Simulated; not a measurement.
## Charge state 0 of Fe_Al in AlN (F-43m)

How does the lattice of AlN (F-43m) respond to Fe_Al at charge 0, and which states lie at the filling edge? The model is a cell of 54 host atoms with 1 Al taken out and 1 Fe put in.

Calculated with an electronic-structure code; plane-wave PAW DFT, r2SCAN; relaxation and single points of a defect supercell.

## 1. Starting point

The cell holds 54 atoms: 26 Al, 27 N and 1 Fe. Its edges and angles: a = 9.269 Å, b = 9.269 Å, c = 9.269 Å, α = 60.0°, β = 60.0°, γ = 60.0°. It derives from AlN (space group F-43m). Nearest the centre at fractional (0.333, 0.667, 0.667): Fe35 at 0.00 Å, N34 at 1.89 Å, N30 at 1.89 Å, N18 at 1.89 Å, N36 at 1.89 Å, Al23 at 3.09 Å, Al31 at 3.09 Å, Al5 at 3.09 Å.

Structure file:

```xyz
54
Lattice="0.0000 6.5542 6.5542 6.5542 0.0000 6.5542 6.5542 6.5542 0.0000" Properties=species:S:1:pos:R:3 pbc="T T T"
Al    0.0000    0.0000    0.0000
N     1.0924    1.0924    1.0924
Al    2.1847    2.1847    0.0000
N     3.2771    3.2771    1.0924
Al    4.3695    4.3695    0.0000
N     5.4618    5.4618    1.0924
Al    2.1847    0.0000    2.1847
N     3.2771    1.0924    3.2771
Al    4.3695    2.1847    2.1847
N     5.4618    3.2771    3.2771
Al    6.5542    4.3695    2.1847
N     7.6466    5.4618    3.2771
Al    4.3695    0.0000    4.3695
N     5.4618    1.0924    5.4618
Al    6.5542    2.1847    4.3695
N     7.6466    3.2771    5.4618
Al    8.7389    4.3695    4.3695
N     9.8313    5.4618    5.4618
Al    0.0000    2.1847    2.1847
N     1.0924    3.2771    3.2771
Al    2.1847    4.3695    2.1847
N     3.2771    5.4618    3.2771
Al    4.3695    6.5542    2.1847
N     5.4618    7.6466    3.2771
Al    2.1847    2.1847    4.3695
N     3.2771    3.2771    5.4618
Al    4.3695    4.3695    4.3695
N     5.4618    5.4618    5.4618
Al    6.5542    6.5542    4.3695
N     7.6466    7.6466    5.4618
Al    4.3695    2.1847    6.5542
N     5.4618    3.2771    7.6466
Al    6.5542    4.3695    6.5542
N     7.6466    5.4618    7.6466
Fe    8.7389    6.5542    6.5542
N     9.8313    7.6466    7.6466
Al    0.0000    4.3695    4.3695
N     1.0924    5.4618    5.4618
Al    2.1847    6.5542    4.3695
N     3.2771    7.6466    5.4618
Al    4.3695    8.7389    4.3695
N     5.4618    9.8313    5.4618
Al    2.1847    4.3695    6.5542
N     3.2771    5.4618    7.6466
Al    4.3695    6.5542    6.5542
N     5.4618    7.6466    7.6466
Al    6.5542    8.7389    6.5542
N     7.6466    9.8313    7.6466
Al    4.3695    4.3695    8.7389
N     5.4618    5.4618    9.8313
Al    6.5542    6.5542    8.7389
N     7.6466    7.6466    9.8313
Al    8.7389    8.7389    8.7389
N     9.8313    9.8313    9.8313
```

Screening for the image-charge correction: ε∞ = 4.64, ε0 = 8.51, computed on the host (DFPT, PBEsol, on the r2SCAN cell), and a cell off the functional's own equilibrium shifts the ionic part.

The cell's shortest repeat is 9.3 Å.

The total moment is held at 5 μB.

## 2. Geometry, r2SCAN

Each atom starts 0.05 Å or so off its site in a random direction: a symmetric start keeps its symmetry, and would miss off-centre moves and Jahn–Teller distortions. Forces are taken at one point at (¼, ¼, ¼). The moment is locked at 5 μB to get this spin state; other moments, where tried, are runs of their own.

q0_M5.relax/input.yaml

```yaml
crystal:
  lattice:
    - [0.0, 6.55418986, 6.55418986]
    - [6.55418986, 0.0, 6.55418986]
    - [6.55418986, 6.55418986, 0.0]
  atoms:
    - { symbol: Al, position: [0.0, 0.0, 0.0] }
    - { symbol: "N", position: [0.08333333, 0.08333333, 0.08333333] }
    - { symbol: Al, position: [0.0, 0.0, 0.33333333] }
    - { symbol: "N", position: [0.08333333, 0.08333333, 0.41666667] }
    - { symbol: Al, position: [0.0, 0.0, 0.66666667] }
    - { symbol: "N", position: [0.08333333, 0.08333333, 0.75] }
    - { symbol: Al, position: [0.0, 0.33333333, 0.0] }
    - { symbol: "N", position: [0.08333333, 0.41666667, 0.08333333] }
    - { symbol: Al, position: [0.0, 0.33333333, 0.33333333] }
    - { symbol: "N", position: [0.08333333, 0.41666667, 0.41666667] }
    - { symbol: Al, position: [0.0, 0.33333333, 0.66666667] }
    - { symbol: "N", position: [0.08333333, 0.41666667, 0.75] }
    - { symbol: Al, position: [0.0, 0.66666667, 0.0] }
    - { symbol: "N", position: [0.08333333, 0.75, 0.08333333] }
    - { symbol: Al, position: [0.0, 0.66666667, 0.33333333] }
    - { symbol: "N", position: [0.08333333, 0.75, 0.41666667] }
    - { symbol: Al, position: [0.0, 0.66666667, 0.66666667] }
    - { symbol: "N", position: [0.08333333, 0.75, 0.75] }
    - { symbol: Al, position: [0.33333333, 0.0, 0.0] }
    - { symbol: "N", position: [0.41666667, 0.08333333, 0.08333333] }
    - { symbol: Al, position: [0.33333333, 0.0, 0.33333333] }
    - { symbol: "N", position: [0.41666667, 0.08333333, 0.41666667] }
    - { symbol: Al, position: [0.33333333, 0.0, 0.66666667] }
    - { symbol: "N", position: [0.41666667, 0.08333333, 0.75] }
    - { symbol: Al, position: [0.33333333, 0.33333333, 0.0] }
    - { symbol: "N", position: [0.41666667, 0.41666667, 0.08333333] }
    - { symbol: Al, position: [0.33333333, 0.33333333, 0.33333333] }
    - { symbol: "N", position: [0.41666667, 0.41666667, 0.41666667] }
    - { symbol: Al, position: [0.33333333, 0.33333333, 0.66666667] }
    - { symbol: "N", position: [0.41666667, 0.41666667, 0.75] }
    - { symbol: Al, position: [0.33333333, 0.66666667, 0.0] }
    - { symbol: "N", position: [0.41666667, 0.75, 0.08333333] }
    - { symbol: Al, position: [0.33333333, 0.66666667, 0.33333333] }
    - { symbol: "N", position: [0.41666667, 0.75, 0.41666667] }
    - { symbol: Fe, position: [0.33333333, 0.66666667, 0.66666667], spin: 5.0 }
    - { symbol: "N", position: [0.41666667, 0.75, 0.75] }
    - { symbol: Al, position: [0.66666667, 0.0, 0.0] }
    - { symbol: "N", position: [0.75, 0.08333333, 0.08333333] }
    - { symbol: Al, position: [0.66666667, 0.0, 0.33333333] }
    - { symbol: "N", position: [0.75, 0.08333333, 0.41666667] }
    - { symbol: Al, position: [0.66666667, 0.0, 0.66666667] }
    - { symbol: "N", position: [0.75, 0.08333333, 0.75] }
    - { symbol: Al, position: [0.66666667, 0.33333333, 0.0] }
    - { symbol: "N", position: [0.75, 0.41666667, 0.08333333] }
    - { symbol: Al, position: [0.66666667, 0.33333333, 0.33333333] }
    - { symbol: "N", position: [0.75, 0.41666667, 0.41666667] }
    - { symbol: Al, position: [0.66666667, 0.33333333, 0.66666667] }
    - { symbol: "N", position: [0.75, 0.41666667, 0.75] }
    - { symbol: Al, position: [0.66666667, 0.66666667, 0.0] }
    - { symbol: "N", position: [0.75, 0.75, 0.08333333] }
    - { symbol: Al, position: [0.66666667, 0.66666667, 0.33333333] }
    - { symbol: "N", position: [0.75, 0.75, 0.41666667] }
    - { symbol: Al, position: [0.66666667, 0.66666667, 0.66666667] }
    - { symbol: "N", position: [0.75, 0.75, 0.75] }
  host:
    repeats: [3, 3, 3]
    atoms:
      - { symbol: Al, position: [0.0, 0.0, 0.0] }
      - { symbol: "N", position: [0.25, 0.25, 0.25] }
basis:
  ecutwfc: 500
  xc_grid: 2
hamiltonian:
  xc: r2scan
  pseudopotentials: { kind: paw, paw: { folder: soft_1 } }
kpoints:
  mp_grid: { grid: [1, 1, 1], shift: [0.25, 0.25, 0.25] }
magnetization:
  spin_polarized: true
  initial_magnetization: 5
  spin_locking: { lock_magnetization: hard }
scf:
  occupations: { method: fixed }
  max_iter: 100
output:
  forces: true
  charged_corrections:
    epsilon: 4.64
    static_epsilon: 8.51
    defect_position: [0.333333, 0.666667, 0.666667]
relax:
  f_tol: 0.02
  max_steps: 80
  random_displacement: { amplitude: 0.05, seed: 7959 }
checkpoint:
  write: "../q0_M5.relax.run"
  compress: false
  write_wavefunctions: true
  write_every: 100000
```

The run is started by

```bash
$ dft run input.yaml --threads 4 --pin off --max-ram 7536MiB --backend cpu --events-out ev --progress --plain --runs-dir out
```

Numbers of over 12 decimals in the logs are rounded to 6 here.

The log of the run:

```text
[... repeated set-up lines and file paths are left out, and long positions are rounded to six places ...]
Warning: This run holds its total moment fixed (magnetization.spin_locking.lock_magnetization: hard) and mixes its density by anderson or broyden (scf.mixing.algorithm, typed or taken by auto). [...]
Engine: dft, aarch64-unknown-linux-gnu
Pseudopotentials: kind: paw
Pseudopotential: Al, paw, valence charge 3, recommended cutoff 500 eV (meta_gga), soft_1/Al.paw
Pseudopotential: N, paw, valence charge 5, recommended cutoff 500 eV (meta_gga), soft_1/N.paw
Pseudopotential: Fe, paw, valence charge 16, recommended cutoff 500 eV (meta_gga), soft_1/Fe.paw
Functional definition: r2SCAN
  parameter k0 = 0.174
  parameter k1 = 0.065
  parameter a1 = 4.9479
  exchange = r2scan_x(k0 = k0, k1 = k1, a1 = a1)
  correlation = r2scan_c
Crystal: 54 atoms, lattice volume = 563.102 Å³
Basis set: ecut = 500 eV, 14331 PW (Γ), exchange–correlation on 144×144×144 points (8 copies of the dense FFT grid, shifted against one another)
Bands: 171, of which v1, the nominal top of the filled ones, is band 115 counted from 1 (114 counted from 0)
Symmetry: 1 space group operations
k-points: 1
Non-local potential: Al, projectors of the file, l = 0: 2, l = 1: 2, l = 2: 1
Non-local potential: N, projectors of the file, l = 0: 2, l = 1: 2, l = 2: 1
Non-local potential: Fe, projectors of the file, l = 0: 3, l = 1: 2, l = 2: 3, l = 3: 1
PAW form: soft (Blöchl's): semilocal exchange-correlation on the pseudo side does not see the compensation charge
PAW frozen core: Al, regenerated for the run's functional (the file was generated under x = pbe(κ = 0.804, μ = 0.219515), c = pbe(β = 0.066725))
PAW frozen core: N, regenerated for the run's functional (the file was generated under x = pbe(κ = 0.804, μ = 0.219515), c = pbe(β = 0.066725))
PAW frozen core: Fe, regenerated for the run's functional (the file was generated under x = pbe(κ = 0.804, μ = 0.219515), c = pbe(β = 0.066725))
PAW one-centre angular grid: Al, 302 points (default); XC on 160 Gauss nodes
PAW one-centre angular grid: N, 302 points (default); XC on 160 Gauss nodes
PAW one-centre angular grid: Fe, 590 points (default); XC on 160 Gauss nodes
Initial density: superposition of atomic densities (chi_scale 0.1, normalization cell, long waves kept (reshape's long-wave potential 0.25 eV rms))
Starting moments: Σ|m| = 5 μB on 1 of 54 sites
Initial wavefunctions: pseudopotential atomic-orbital guess
Functional: x = r2scan, c = r2scan; τ floored in thin density (d = 2e-4 eV/Å³)
SCF iter   1: F=—  HF=-29033.553566 eV  |F-HF|=—  |Δ(HF+E_count)|=         —  Δρ=7.41e-2 (↑6.80e-2 ↓7.41e-2)  dr2=1.32e2  dr2_τ=3.65e0  dr2_m=1.86e0  M=5.000 μB ∫|m|=5.004 μB  β_m=1.20  ethr=3.10e-3  ⟨swp⟩=5.0  Hψ=1092  notcnv=0  defer=100
preconditioner: auto → Resta (q_TF=auto, 2.348 Å⁻¹)  ε∞=3.5  [insulator: Δε(μ)=1.073 eV  Ē_g=14.715 eV  n_scr=136 (ndim 8)  ℏωp=23.3 eV  f_vac=0.000  ε∞_Penn≈3.5]
spin=Collinear: Resta preconditioning applied to the charge; magnetization (m = ρ↑ − ρ↓) channel mixes plain (no charge-response kernel on spin).
SCF iter   2: F=—  HF=-29009.560613 eV  |F-HF|=—  |Δ(HF+E_count)|=    2.40e1  Δρ=3.82e-2 (↑3.61e-2 ↓3.82e-2)  dr2=3.65e1  dr2_τ=2.60e-1  dr2_m=4.79e-1  M=5.000 μB ∫|m|=5.074 μB  β_m=1.20  ethr=3.10e-3  ⟨swp⟩=3.0  Hψ=600  notcnv=0  defer=107  κ⁻¹=1.0e0(r=1)
SCF iter   3: F=—  HF=-29004.513001 eV  |F-HF|=—  |Δ(HF+E_count)|=    5.05e0  Δρ=2.14e-2 (↑2.06e-2 ↓2.14e-2)  dr2=6.01e0  dr2_τ=6.07e-2  dr2_m=4.99e-1  M=5.000 μB ∫|m|=5.057 μB  β_m=1.20  ethr=3.10e-3  ⟨swp⟩=2.0  Hψ=534  notcnv=0  defer=105  κ⁻¹=2.0e-1(r=2)
SCF iter   4: F=—  HF=-29005.609862 eV  |F-HF|=—  |Δ(HF+E_count)|=    1.10e0  Δρ=1.35e-2 (↑1.35e-2 ↓1.35e-2)  dr2=2.14e0  dr2_τ=2.99e-2  dr2_m=2.94e-3  M=5.000 μB ∫|m|=5.057 μB  β_m=1.20  ethr=2.63e-3  ⟨swp⟩=3.0  Hψ=468  notcnv=0  defer=105  κ⁻¹=1.6e-2(r=3)
SCF iter   5: F=—  HF=-29005.813619 eV  |F-HF|=—  |Δ(HF+E_count)|=   2.04e-1  Δρ=7.02e-3 (↑6.80e-3 ↓7.02e-3)  dr2=5.58e-1  dr2_τ=8.56e-3  dr2_m=3.08e-3  M=5.000 μB ∫|m|=5.058 μB  β_m=1.20  ethr=9.33e-4  ⟨swp⟩=2.0  Hψ=302  notcnv=0  defer=107  κ⁻¹=7.6e-3(r=4)
SCF iter   6: F=—  HF=-29005.877285 eV  |F-HF|=—  |Δ(HF+E_count)|=   6.37e-2  Δρ=1.43e-3 (↑1.25e-3 ↓1.43e-3)  dr2=2.79e-2  dr2_τ=5.32e-4  dr2_m=4.95e-4  M=5.000 μB ∫|m|=5.049 μB  β_m=1.20  ethr=2.44e-4  ⟨swp⟩=2.0  Hψ=474  notcnv=0  defer=107  κ⁻¹=1.0e-3(r=5)
SCF iter   7: F=—  HF=-29005.884727 eV  |F-HF|=—  |Δ(HF+E_count)|=   7.44e-3  Δρ=7.60e-4 (↑7.60e-4 ↓7.57e-4)  dr2=6.42e-3  dr2_τ=1.30e-4  dr2_m=1.53e-5  M=5.000 μB ∫|m|=5.048 μB  β_m=1.20  ethr=1.22e-5  ⟨swp⟩=2.0  Hψ=289  notcnv=0  defer=109  κ⁻¹=3.3e-5(r=6)
SCF iter   8: F=—  HF=-29005.884764 eV  |F-HF|=—  |Δ(HF+E_count)|=   3.70e-5  Δρ=3.75e-4 (↑3.30e-4 ↓3.75e-4)  dr2=1.61e-3  dr2_τ=2.77e-5  dr2_m=2.85e-5  M=5.000 μB ∫|m|=5.049 μB  β_m=1.20  ethr=2.80e-6  ⟨swp⟩=2.0  Hψ=525  notcnv=0  defer=109  κ⁻¹=1.1e-5(r=7)
SCF iter   9: F=—  HF=-29005.885292 eV  |F-HF|=—  |Δ(HF+E_count)|=   5.28e-4  Δρ=1.34e-4 (↑9.37e-5 ↓1.34e-4)  dr2=3.87e-4  dr2_τ=1.98e-6  dr2_m=5.31e-6  M=5.000 μB ∫|m|=5.049 μB  β_m=1.20  ethr=7.04e-7  ⟨swp⟩=2.0  Hψ=440  notcnv=0  defer=109  κ⁻¹=1.5e-6(r=8)
[...]
relax step   2: F+E_penalty+E_count = -29007.03532364 eV  Δ(F+E_penalty+E_count) = -1.150e0 eV  max|allowed force component| = 1.080e0 eV/Å  Δτ_max = 0.0578 Å  (7 SCF iters, dr2 threshold 1.00e-4 eV, accepted)
relax step   3: F+E_penalty+E_count = -29007.52585879 eV  Δ(F+E_penalty+E_count) = -4.905e-1 eV  max|allowed force component| = 1.337e-1 eV/Å  Δτ_max = 0.0410 Å  (7 SCF iters, dr2 threshold 7.29e-5 eV, accepted)
relax step   4: F+E_penalty+E_count = -29007.47552336 eV  Δ(F+E_penalty+E_count) = +5.034e-2 eV  max|allowed force component| = 4.652e-1 eV/Å  Δτ_max = 0.0333 Å  (9 SCF iters, dr2 threshold 1.12e-6 eV, rejected (line search))
relax step   5: F+E_penalty+E_count = -29007.53078172 eV  Δ(F+E_penalty+E_count) = -4.923e-3 eV  max|allowed force component| = 2.821e-2 eV/Å  Δτ_max = 0.0093 Å  (10 SCF iters, accepted)
[...]
relax step   6: F+E_penalty+E_count = -29007.53092423 eV  Δ(F+E_penalty+E_count) = -1.425e-4 eV  max|allowed force component| = 1.479e-2 eV/Å  Δτ_max = 0.0014 Å  (7 SCF iters, accepted)
NSCF: frozen V_eff on 1 k-points
the band table was solved once a step of the walk had ended and its energy, with any forces and stress, was formed, with the checks that follow a solve (1978 applications of the Hamiltonian). They found nothing against the state; [...]
iter 1 solved again at ethr=1.81e-11 eV; its pass at ethr=3.10e-3 eV (dr2=4.15e-8 eV) is discarded
SCF iter   1: F=—  HF=-29007.530924 eV  |F-HF|=—  |Δ(HF+E_count)|=         —  Δρ=1.42e-6 (↑1.42e-6 ↓1.30e-6)  dr2=4.14e-8  dr2_τ=2.95e-10  dr2_m=4.57e-10  M=5.000 μB ∫|m|=5.052 μB  β_m=1.20  ethr=1.81e-11  ⟨swp⟩=1.0  Hψ=952  notcnv=0
SCF iter   2: F=-29007.530924 eV  HF=-29007.530924 eV  |F-HF|=2.75e-9  |Δ(HF+E_count)|=  6.91e-11  Δρ=9.25e-7 (↑9.17e-7 ↓9.25e-7)  dr2=2.19e-8  dr2_τ=1.18e-10  dr2_m=1.21e-11  M=5.000 μB ∫|m|=5.052 μB  ethr=1.81e-11  ⟨swp⟩=2.0  Hψ=579  notcnv=0
SCF 7 converged in 2 iterations: F = -29007.530924 eV  dr2 = 2.19e-8
NSCF: frozen V_eff on 1 k-points
the band table was solved once a step of the walk had ended and its energy, with any forces and stress, was formed, with the checks that follow a solve (1324 applications of the Hamiltonian). They found nothing against the state; [...]
SCF converged after 2 iterations
Stability not checked: this state was not tested for a lower state beside it, because the mixer in use, unlike msr1, does not test its closes by its own steps (another_mixer; see scf.mixing.algorithm and scf.lower_state_search)
Magnetization: 5.0000 μB (117.0000 up, 112.0000 down)
Absolute magnetization: 5.0530 μB (∫|ρ↑−ρ↓|, with the PAW one-centre terms)
Spin contamination: 0.0152 ħ² per cell (⟨S²⟩ above its minimum at these occupations)
Per-site moments (μB) at R_I (Å): [(5.174639448629136e-5, 0.779824), (-0.000162048, 0.779807), (5.436290057471009e-5, 0.779814), [... 51 left out ...]
Free energy (F): -29007.530924 eV
Harris-Foulkes:  -29007.530924 eV  (|F-HF|=2.75e-9)
Internal energy: -29007.530924 eV  (E = F + TS)
E sigma→0 (E₀):  -29007.530924 eV
Fermi energy:    7.710849 (↑ 7.710849, ↓ 6.811170) eV
--- Per-component energies (eV) ---
  E_band       = -75.786920
  E_kinetic    = 4562.172342
  E_local      = -9729.579438  (includes V_loc(G=0)·N_el)
  E_nonlocal   = 1459.768866
  E_hartree    = 3879.569483
  E_xc         = -2667.042969
  E_vxc        = -3302.279877  (∫ρ·V_xc dr)
  E_paw        = -17252.506888  (= ΣΔE_a)
  E_vpaw       = -1003.995966  (= ΣTr[D̂ρ^β])
  E_aug_tail   = -0.001302  (compensation charges beyond the density's cutoff)
  E_vtau       = 178.990085  (kinetic-family band-sum trace: ∫τ·v_τ [+ j·A + Jᵃ·Aᵃ] dr)
  E_ewald      = -9257.260485
  E_core_change = -2.650534  (= ΣΔE_core)
  E_smearing   = -0.000000  (= −TS)
  E_closure    = 0.000000  (closes the sum)
  Σ components = -29007.530924   (vs F -29007.530924, Δ=0.00e0)
--- Forces (eV/Å), atoms counted from 1 ---
  atom   1  Al     0.00605081     0.00235447     0.00113451
  atom   2  N     -0.00053429    -0.00085022    -0.00143118
  [... 2 atoms left out ...]
  atom   5  Al     0.00005400    -0.00580930    -0.00155679
  [... 7 atoms left out ...]
  atom  13  Al     0.00029303    -0.00142200    -0.00486828
  [... 4 atoms left out ...]
  atom  18  N     -0.00695016     0.00259760     0.00329781
  [... 4 atoms left out ...]
  atom  23  Al     0.00216174     0.00213190     0.00295287
  [... 6 atoms left out ...]
  atom  30  N      0.00368017    -0.00793627     0.00331561
  atom  31  Al     0.00247931     0.00280535     0.00051532
  [... 2 atoms left out ...]
  atom  34  N      0.00348857     0.00265742    -0.00544728
  atom  35  Fe    -0.01194415    -0.01218896    -0.01488077
  atom  36  N      0.00609316     0.00506541     0.00661578
  [... 16 atoms left out ...]
  atom  53  Al     0.00127405     0.00257910     0.00286660
  [... 1 atom left out ...]
  max |Σ_I F_I| component: 1.62e-2 eV/Å
--- Band table (eV) ---
  k-point 0 ↑: bands = ["-85.9492", "-50.6306", "-50.5795", "-50.5794", [... 163 left out ...] "18.0542", "18.3220", "18.8889", "19.0400"]
  k-point 0 ↓: bands = ["-80.1519", "-44.8736", "-44.8653", "-44.8652", [... 163 left out ...] "18.1550", "18.5293", "18.9563", "19.0714"]
--- Relaxed structure (6 steps of the walk, 5 accepted, 0 SCFs on fresh bases) ---
  F+E_penalty+E_count = -29007.53092423 eV   max|allowed force component| = 1.479e-2 eV/Å
  atoms:
    - { symbol: Al, position: [1.561301128478722e-5, 0.000839, -0.000827] }
    - { symbol: N, position: [0.083578, 0.084402, 0.082732] }
    [... 2 atoms left out ...]
    - { symbol: Al, position: [-0.000556, 0.002163, 0.665543] }
    [... 7 atoms left out ...]
    - { symbol: Al, position: [-0.000542, 0.667207, 0.000477] }
    [... 4 atoms left out ...]
    - { symbol: N, position: [0.074978, 0.753928, 0.752246] }
    [... 4 atoms left out ...]
    - { symbol: Al, position: [0.333123, 0.001883, 0.665620] }
    [... 6 atoms left out ...]
    - { symbol: N, position: [0.419780, 0.409111, 0.752253] }
    - { symbol: Al, position: [0.333142, 0.667290, 0.000192] }
    [... 2 atoms left out ...]
    - { symbol: N, position: [0.419774, 0.753931, 0.407439] }
    - { symbol: Fe, position: [0.333377, 0.667511, 0.665814] }
    - { symbol: N, position: [0.419592, 0.753743, 0.752063] }
    [... 16 atoms left out ...]
    - { symbol: Al, position: [0.667724, 0.667280, 0.665622] }
    [... 1 atom left out ...]
```

Wall time 1.8 min (4 threads of Arm Neoverse V2, shared host); peak memory 1.9 GiB.

Step by step:

```
step  energy less that of the first step (eV)  largest force component (eV/Å)
   1                                   0.0000                          2.1946
   2                                  -1.1501                          1.0799
   3                                  -1.6406                          0.1337
   4                                  -1.5903                          0.4652
   5                                  -1.6455                          0.0282
   6                                  -1.6457                          0.0148
```

Relaxation step 4 was tried and not accepted.

The atoms that moved most (Å, from the sites as typed, ahead of the random displacement, the mean shift of all atoms taken out):

```
atom      dx      dy      dz  length
 N34  -0.036  -0.036   0.039   0.064
 N30  -0.036   0.039  -0.036   0.064
 N18   0.039  -0.036  -0.036   0.064
 N36   0.037   0.037   0.037   0.063
Al29  -0.008  -0.004  -0.009   0.013
Al33  -0.008  -0.008  -0.004   0.013
Al17  -0.004  -0.008  -0.008   0.013
Al21   0.004  -0.007   0.005   0.010
```

The largest force component ends at 0.0148 eV/Å, within the tolerance of 0.02 eV/Å. The energy fell by 1.65 eV, counted from the randomly displaced start.

Neighbours of Fe35 at the end:

```
atom  distance (Å)
 N34         1.955
 N18         1.956
 N30         1.956
 N36         1.958
Al53         3.097
Al23         3.097
Al31         3.097
Al51         3.098
Al21         3.098
Al47         3.098
Al13         3.099
Al25         3.099
 Al5         3.099
Al33         3.099
Al17         3.100
Al29         3.100
```

[end of part 1 of 2]

[Logs are printed without paths, hosts, clocks, repeated set-up lines and the standing remarks that a program may print on its own settings, such as how far it seeks lower states.]

[Hosts, paths, dates, database ids (printed as entryN), source tags and the programs' standing remarks are cut or masked in the printed files.]

[A defect's name tells the site on which it was built; relaxed atoms can leave that site.]

[For some hosts the program warned that the k-mesh of the response run may be too coarse for force constants and the static dielectric constant; such warnings are not shown here.]
